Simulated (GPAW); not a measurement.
AlWO4 (Cmmm), O K edge of atom 3, with 1 Al at 1.89 Å and 2 W at 2.01 Å (distorted trigonal planar, site symmetry m2m). Method: GPAW, LDA, excited-electron core hole (neutral cell), 30-atom cell with 6.6 Å between holes, 4×3×4 k points, dipole transitions, Gaussian full width 0.9 eV up to 4 eV, rising linearly to 3.5 eV at 25 eV, without spin-orbit coupling.

```
W Al O
1.0
     3.17173   -3.32173    0.00000
     3.17173    3.32173    0.00000
     0.00000    0.00000    2.82216
W Al O
1 1 4
Direct
  0.00000 0.00000 0.50000
  0.50000 0.50000 0.00000
  0.21529 0.78471 0.00000
  0.78471 0.21529 0.00000
  0.69830 0.69830 0.50000
  0.30170 0.30170 0.50000
```

Energy from the lowest empty level; a common scale on which the isotropic spectrum has a mean of 1 over the first 20 eV.

```
E (eV)  curve 1  curve 2  curve 3
  -2.0     0.00     0.00     0.00
  -1.5     0.00     0.00     0.00
  -1.0     0.00     0.00     0.01
  -0.5     0.03     0.04     0.27
   0.0     0.19     0.23     1.15
   0.5     0.40     0.43     1.54
   1.0     0.53     0.45     1.11
   1.5     0.61     0.37     0.83
   2.0     0.69     0.23     0.47
   2.5     0.76     0.11     0.12
   3.0     0.36     0.11     0.01
   3.5     0.73     0.99     0.01
   4.0     3.60     2.52     0.03
   4.5     4.22     2.04     0.07
   5.0     1.64     1.50     0.12
   5.5     0.91     1.32     0.14
   6.0     0.94     1.44     0.23
   6.5     0.74     1.67     0.58
   7.0     0.54     1.80     1.18
   7.5     0.57     1.89     1.58
   8.0     0.72     2.24     1.51
   8.5     0.94     2.85     1.30
   9.0     1.40     3.09     1.31
   9.5     1.94     2.58     1.56
  10.0     2.28     1.98     1.85
  10.5     2.37     1.91     2.01
  11.0     2.25     2.18     1.95
  11.5     1.91     2.27     1.65
  12.0     1.43     1.95     1.21
  12.5     1.06     1.40     0.80
  13.0     0.92     0.88     0.54
  13.5     0.92     0.53     0.45
  14.0     0.93     0.33     0.48
  14.5     0.85     0.23     0.55
  15.0     0.72     0.19     0.60
  15.5     0.58     0.19     0.59
  16.0     0.49     0.22     0.52
  16.5     0.45     0.27     0.46
  17.0     0.43     0.34     0.43
  17.5     0.41     0.41     0.46
  18.0     0.39     0.49     0.54
  18.5     0.38     0.56     0.64
  19.0     0.38     0.59     0.75
  19.5     0.40     0.57     0.84
  20.0     0.41     0.53     0.91
  20.5     0.42     0.47     0.96
  21.0     0.41     0.43     0.98
  21.5     0.40     0.40     0.98
  22.0     0.39     0.40     0.95
  22.5     0.37     0.43     0.88
  23.0     0.36     0.47     0.78
  23.5     0.35     0.53     0.67
  24.0     0.35     0.60     0.56
  24.5     0.34     0.67     0.47
  25.0     0.34     0.75     0.41
  25.5     0.34     0.81     0.38
  26.0     0.35     0.86     0.38
  26.5     0.35     0.89     0.40
  27.0     0.36     0.89     0.44
  27.5     0.38     0.88     0.50
  28.0     0.42     0.86     0.57
  28.5     0.48     0.86     0.66
  29.0     0.57     0.88     0.74
  29.5     0.70     0.94     0.83
  30.0     0.86     1.04     0.90
  30.5     1.04     1.15     0.98
  31.0     1.23     1.26     1.04
  31.5     1.41     1.34     1.10
  32.0     1.55     1.37     1.14
```

The curves are for the electric vector along different Cartesian axes of the cell as given, averaged over the symmetry-equivalent atoms. Which is which?

Curve 1: along z, main maxima 2.4 eV (0.78), 4.3 eV (4.68) and 10.5 eV (2.37). Curve 2: along y, main maxima 0.8 eV (0.45), 4.1 eV (2.58), 8.9 eV (3.10) and 11.4 eV (2.28). Curve 3: along x, main maxima 0.4 eV (1.56), 7.6 eV (1.60) and 10.6 eV (2.01). A K edge sees empty p states; the first features are O p mixed into the empty d states of the W neighbours, and the broad ones above probably into the cations' higher empty bands. Each direction probes the empty orbitals that point along it. The primitive cell holds an odd number of electrons, so a spin-paired run has to come out metallic; that is right for a metal, but some such compounds are magnetic or distorted insulators. The crystal has 2 inequivalent O sites and not all are shown here, while a measurement adds them all.

Measured cost of the runs behind these results (GPAW, LDA, AlWO4, cutoff 500 eV), all on 4 MPI ranks of Arm Neoverse V2, shared host:

| run | atoms | k-mesh | spectrum's k-mesh | empty bands | core hole | wall time |
| --- | --- | --- | --- | --- | --- | --- |
| SCF | 6 | 6×6×9 | – | – | – | 13 s |
| core-level spectrum | 30 | 3×3×3 | 4×3×4 | 204 | XCH | 14 min |

[Banner, clock and machine lines of the logs are left out without a mark of their own.]

[Logs are printed without paths, hosts, clocks, repeated set-up lines and the standing remarks that a program may print on its own settings, such as how far it seeks lower states.]

[Hosts, paths, dates, database ids (printed as entryN), source tags and the programs' standing remarks are cut or masked in the printed files.]

[Lists of maxima count a maximum above −3 eV only where it reaches 4 % of the highest in the window and stands out from its surroundings by 2 % of it (1.5 % where it reaches 55 %); shoulders and weaker maxima are passed over, and of the rest the first, up to two pre-edge ones and the few strongest are named.]
